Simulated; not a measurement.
## Magnetic state of SrMn2P2 from several starts

Does SrMn2P2 prefer parallel or opposed moments?

Calculated with an electronic-structure code; PBEsol; plane-wave spin-polarised DFT, collinear, default PAW files, self-consistent single point.

Report form: the programs' logs are mostly left out.

**1. The starting structure**

The structure is trigonal, space group P-3m1 (No. 164). The conventional cell has a = 3.852 Å, b = 3.852 Å, c = 7.126 Å, α = 90.00°, β = 90.00°, γ = 120.00°. Nearest to Sr lie 6 P at 3.06 Å. Mn has 4 P at 2.27 to 2.32 Å nearest. Nearest to P lie 4 Mn at 2.27 to 2.32 Å and 3 Sr at 3.06 Å. Farther neighbours are not listed.

Structure file:

```cif
data_structure
_symmetry_space_group_name_H-M 'P-3m1'
_symmetry_Int_Tables_number 164
_cell_length_a 3.8517
_cell_length_b 3.8517
_cell_length_c 7.1257
_cell_angle_alpha 90.000
_cell_angle_beta 90.000
_cell_angle_gamma 120.000
_cell_volume 91.55
loop_
_atom_site_label
_atom_site_type_symbol
_atom_site_symmetry_multiplicity
_atom_site_Wyckoff_symbol
_atom_site_fract_x
_atom_site_fract_y
_atom_site_fract_z
_atom_site_occupancy
Sr1 Sr 1 a 0.00000 0.00000 0.00000 1
Mn1 Mn 2 d 0.66667 0.33333 0.38777 1
P1 P 2 d 0.66667 0.33333 0.70594 1
```

**2. Run 1 (ferro ++)**

The first start has every moment pointing the same way.

Input file input.yaml:

```yaml
crystal:
  lattice:
    - [3.8517263772, 0.0, 0.0]
    - [-1.9258631886, 3.3356928911, 0.0]
    - [0.0, 0.0, 7.125747]
  atoms:
    - { symbol: Sr, position: [0.0, 0.0, 0.0] }
    - { symbol: Mn, position: [0.66666667, 0.33333333, 0.387774], spin: 3.5 }
    - { symbol: Mn, position: [0.33333333, 0.66666667, 0.612226], spin: 3.5 }
    - { symbol: P, position: [0.66666667, 0.33333333, 0.705941] }
    - { symbol: P, position: [0.33333333, 0.66666667, 0.294059] }
magnetization:
  spin_polarized: true
kpoints:
  mp_grid: { grid: [14, 14, 6] }
hamiltonian:
  xc: pbesol
scf:
  occupations: { method: fermi_dirac, width: 0.15 }
  lower_state_search: "off"
checkpoint:
  write: ground.run
  compress: false
  write_wavefunctions: false
  write_every: 100000
```

The run is started by

```
$ dft run input.yaml --threads 8 --pin off --max-ram 15360MiB --backend cpu --events-out ev --progress --plain --runs-dir out
```

Run time: 9.2 s. Hardware: 8 threads of Arm Neoverse V1, shared host; peak memory 0.86 GiB; 55 s of CPU time.

Site moment by atom:

```csv
atom,site moment (μB)
Sr1,0.00
Mn2,1.89
Mn3,1.89
P4,-0.08
P5,-0.08
```

The run ends ferromagnetic, with moments up to 1.89 μB.

**3. Order 2, typed as antiferro +−**

Opposed moments come next; the k mesh has the same density, so that energies compare.

input.yaml, as its differences from that of step 2:

```diff
@@ -8,3 +8,3 @@
     - { symbol: Mn, position: [0.66666667, 0.33333333, 0.387774], spin: 3.5 }
-    - { symbol: Mn, position: [0.33333333, 0.66666667, 0.612226], spin: 3.5 }
+    - { symbol: Mn, position: [0.33333333, 0.66666667, 0.612226], spin: -3.5 }
     - { symbol: P, position: [0.66666667, 0.33333333, 0.705941] }
```

It took 14 s on 8 threads; peak memory 0.88 GiB.

Site moment by atom:

```csv
atom,site moment (μB)
Sr1,0.00
Mn2,2.39
Mn3,-2.39
P4,0.03
P5,-0.03
```

The run ends antiferromagnetic, with moments up to 2.39 μB, 17.6 meV an atom below the first run in free energy.

**4. Order 3, typed as antiferro q=(0,1/2,1/2) +−−+**

Wavevectors q are in fractions of the reciprocal vectors of the first cell as typed.

This order needs a doubled cell of 10 atoms.

input.yaml, the sections that differ from step 3:

```yaml
crystal:
  lattice:
    - [3.8517263772, 0.0, 0.0]
    - [-3.8517263772, 6.6713857822, 0.0]
    - [-1.9258631886, 3.3356928911, 7.125747]
  atoms:
    - { symbol: Sr, position: [0.0, 0.0, 0.0] }
    - { symbol: Sr, position: [0.0, 0.5, 0.0] }
    - { symbol: Mn, position: [0.66666667, 0.972779665, 0.387774], spin: 3.5 }
    - { symbol: Mn, position: [0.66666667, 0.472779665, 0.387774], spin: -3.5 }
    - { symbol: Mn, position: [0.33333333, 0.027220335, 0.612226], spin: -3.5 }
    - { symbol: Mn, position: [0.33333333, 0.527220335, 0.612226], spin: 3.5 }
    - { symbol: P, position: [0.66666667, 0.813696165, 0.705941] }
    - { symbol: P, position: [0.66666667, 0.313696165, 0.705941] }
    - { symbol: P, position: [0.33333333, 0.186303835, 0.294059] }
    - { symbol: P, position: [0.33333333, 0.686303835, 0.294059] }
kpoints:
  mp_grid: { grid: [13, 13, 13] }
# magnetization, hamiltonian, scf, checkpoint: as in step 3
```

The job ended after 84 s (8 threads; peak memory 7.1 GiB).

Site moment by atom:

```csv
atom,site moment (μB)
Sr1,0.00
Sr2,0.00
Mn3,2.11
Mn4,-2.11
Mn5,-2.11
Mn6,2.11
P7,-0.01
P8,0.01
P9,0.01
P10,-0.01
```

The run ends antiferromagnetic, with moments up to 2.11 μB, 4.26 meV an atom above the first run in free energy.

**5. Order 4, typed as antiferro q=(0,1/2,0) +−−+**

The density is converged from the given moments; the state reached depends on that start.

This order needs a doubled cell of 10 atoms.

This run holds the same structure in another cell (c 8.100 → 7.126 Å, α 61.6 → 90.0°, β 103.8 → 90.0°).

input.yaml, the sections that differ from step 4:

```yaml
crystal:
  lattice:
    - [3.8517263772, 0.0, 0.0]
    - [-3.8517263772, 6.6713857822, 0.0]
    - [0.0, 0.0, 7.125747]
  atoms:
    - { symbol: Sr, position: [0.0, 0.0, 0.0] }
    - { symbol: Sr, position: [0.0, 0.5, 0.0] }
    - { symbol: Mn, position: [0.66666667, 0.166666665, 0.387774], spin: 3.5 }
    - { symbol: Mn, position: [0.66666667, 0.666666665, 0.387774], spin: -3.5 }
    - { symbol: Mn, position: [0.33333333, 0.333333335, 0.612226], spin: -3.5 }
    - { symbol: Mn, position: [0.33333333, 0.833333335, 0.612226], spin: 3.5 }
    - { symbol: P, position: [0.66666667, 0.166666665, 0.705941] }
    - { symbol: P, position: [0.66666667, 0.666666665, 0.705941] }
    - { symbol: P, position: [0.33333333, 0.333333335, 0.294059] }
    - { symbol: P, position: [0.33333333, 0.833333335, 0.294059] }
kpoints:
  mp_grid: { grid: [14, 7, 6] }
# magnetization, hamiltonian, scf, checkpoint: as in step 4
```

The job ended after 28 s (8 threads; peak memory 2.7 GiB).

The run ends antiferromagnetic, with moments up to 2.11 μB, 3.99 meV an atom above the first run in free energy.

**6. Start 5: antiferro q=(0,0,1/2) +−+−**

This order needs a doubled cell of 10 atoms.

This run holds the same structure in another cell (b 7.703 → 3.852 Å, c 7.126 → 14.251 Å).

input.yaml, the sections that differ from step 5:

```yaml
crystal:
  lattice:
    - [3.8517263772, 0.0, 0.0]
    - [-1.9258631886, 3.3356928911, 0.0]
    - [0.0, 0.0, 14.251494]
  atoms:
    - { symbol: Sr, position: [0.0, 0.0, 0.0] }
    - { symbol: Sr, position: [0.0, 0.0, 0.5] }
    - { symbol: Mn, position: [0.66666667, 0.33333333, 0.193887], spin: 3.5 }
    - { symbol: Mn, position: [0.66666667, 0.33333333, 0.693887], spin: -3.5 }
    - { symbol: Mn, position: [0.33333333, 0.66666667, 0.306113], spin: 3.5 }
    - { symbol: Mn, position: [0.33333333, 0.66666667, 0.806113], spin: -3.5 }
    - { symbol: P, position: [0.66666667, 0.33333333, 0.3529705] }
    - { symbol: P, position: [0.66666667, 0.33333333, 0.8529705] }
    - { symbol: P, position: [0.33333333, 0.66666667, 0.1470295] }
    - { symbol: P, position: [0.33333333, 0.66666667, 0.6470295] }
kpoints:
  mp_grid: { grid: [14, 14, 3] }
# magnetization, hamiltonian, scf, checkpoint: as in step 5
```

The job ended after 7.8 s (8 threads; peak memory 1.5 GiB).

The run ends antiferromagnetic, with moments up to 1.92 μB, 2.58 meV an atom below the first run in free energy.

**7. Start 6: antiferro q=(0,1/2,1/2) +−+−**

This order needs a doubled cell of 10 atoms.

input.yaml, the sections that differ from step 6:

```yaml
crystal:
  lattice:
    - [3.8517263772, 0.0, 0.0]
    - [-3.8517263772, 6.6713857822, 0.0]
    - [-1.9258631886, 3.3356928911, 7.125747]
  atoms:
    - { symbol: Sr, position: [0.0, 0.0, 0.0] }
    - { symbol: Sr, position: [0.0, 0.5, 0.0] }
    - { symbol: Mn, position: [0.66666667, 0.972779665, 0.387774], spin: 3.5 }
    - { symbol: Mn, position: [0.66666667, 0.472779665, 0.387774], spin: -3.5 }
    - { symbol: Mn, position: [0.33333333, 0.027220335, 0.612226], spin: 3.5 }
    - { symbol: Mn, position: [0.33333333, 0.527220335, 0.612226], spin: -3.5 }
    - { symbol: P, position: [0.66666667, 0.813696165, 0.705941] }
    - { symbol: P, position: [0.66666667, 0.313696165, 0.705941] }
    - { symbol: P, position: [0.33333333, 0.186303835, 0.294059] }
    - { symbol: P, position: [0.33333333, 0.686303835, 0.294059] }
kpoints:
  mp_grid: { grid: [13, 13, 13] }
# magnetization, hamiltonian, scf, checkpoint: as in step 6
```

The job ended after 78 s (8 threads; peak memory 7.1 GiB; 10 min of CPU time).

The run ends antiferromagnetic, with moments up to 2.04 μB, 7.05 meV an atom above the first run in free energy.

**8. Energies of the orders**

Lowest of the starts tried; no proof of the ground state. Ranking, by row:

```csv
typed order,final state,order kept,energy over the lowest (meV an atom),energy (meV a magnetic atom),largest moment (μB),net moment (μB a cell),atoms
antiferro +-,antiferromagnetic,yes,0,0,2.393,0,5
"antiferro q=(0,0,1/2) +-+-",antiferromagnetic,yes,15,37.49,1.917,0,10
ferro ++,ferromagnetic,yes,17.58,43.94,1.892,3.97,5
"antiferro q=(0,1/2,0) +--+",antiferromagnetic,yes,21.57,53.92,2.114,0,10
"antiferro q=(0,1/2,1/2) +--+",antiferromagnetic,yes,21.84,54.6,2.115,0,10
"antiferro q=(0,1/2,1/2) +-+-",antiferromagnetic,yes,24.63,61.56,2.04,0,10
```

**9. Do the couplings give these energies?**

Couplings from a run on the lowest state (constrained moments), the nearest shells, then any above a tenth of the largest J:

```csv
pair,distance (Å),mean J (meV),range within the shell (meV)
Mn–Mn,2.74,-18.2,0
Mn–Mn,3.85,-2.31,0
Mn–Mn,4.73,3.48,0
Mn–Mn,5.96,-0.922,0
Mn–Mn,6.10,-0.734,0
Mn–Mn,6.67,-0.183,0
Mn–Mn,7.09,-0.229,0
Mn–Mn,7.13,-0.501,0
```

With E = −Σ J e·e over ordered pairs, summed pair by pair out to 11.85 Å, the orders cost (meV a magnetic atom):

```csv
typed order,self-consistent,from the couplings
antiferro +-,0.0,0.0
"antiferro q=(0,0,1/2) +-+-",37.5,96.9
ferro ++,43.9,106.4
"antiferro q=(0,1/2,0) +--+",53.9,5.6
"antiferro q=(0,1/2,1/2) +--+",54.6,4.7
"antiferro q=(0,1/2,1/2) +-+-",61.6,59.8
```

**10. Results**

```json
{"lowest state found": "antiferromagnetic (typed antiferro +−)", "largest site moment in that state": "2.39 μB", "net moment a cell in that state": "0 μB", "next state": "antiferromagnetic, 37.5 meV a magnetic atom higher"}
```

**Reading.** Of the runs that finished, the antiferromagnetic state from the start «antiferro +−» lies lowest, with moments up to 2.39 μB, 37 meV a magnetic atom below the next, another antiferromagnetic state. The couplings rank the orders otherwise than the self-consistent runs; why was not tested.

What this leaves open: The k meshes of the cells are not all equivalent, which blurs small differences. Only free energies at a smearing of 0.15 eV are compared; with states at the Fermi level the differences shift at zero width. Only 6 distinct end states were reached, which is no proof of the ground state: further patterns and wavevectors are not in the ranking. The cell is a computed entry of a database, at its computed volume; whether it is the phase that this substance takes at low temperature was not checked, so the results belong to this structure alone. The program's own search for lower states was off in the run that this rests on.

[Logs and program files are shortened in this print: banners, set-up blocks, solver, clock and traceback lines can be left out without a mark of their own.]

[Logs are printed without paths, hosts, clocks, repeated set-up lines and the standing remarks that a program may print on its own settings, such as how far it seeks lower states.]

[Hosts, paths, dates, database ids (printed as entryN), source tags and the programs' standing remarks are cut or masked in the printed files.]

[Where a cell is said to come from a database of computed structures, the database is the Materials Project.]
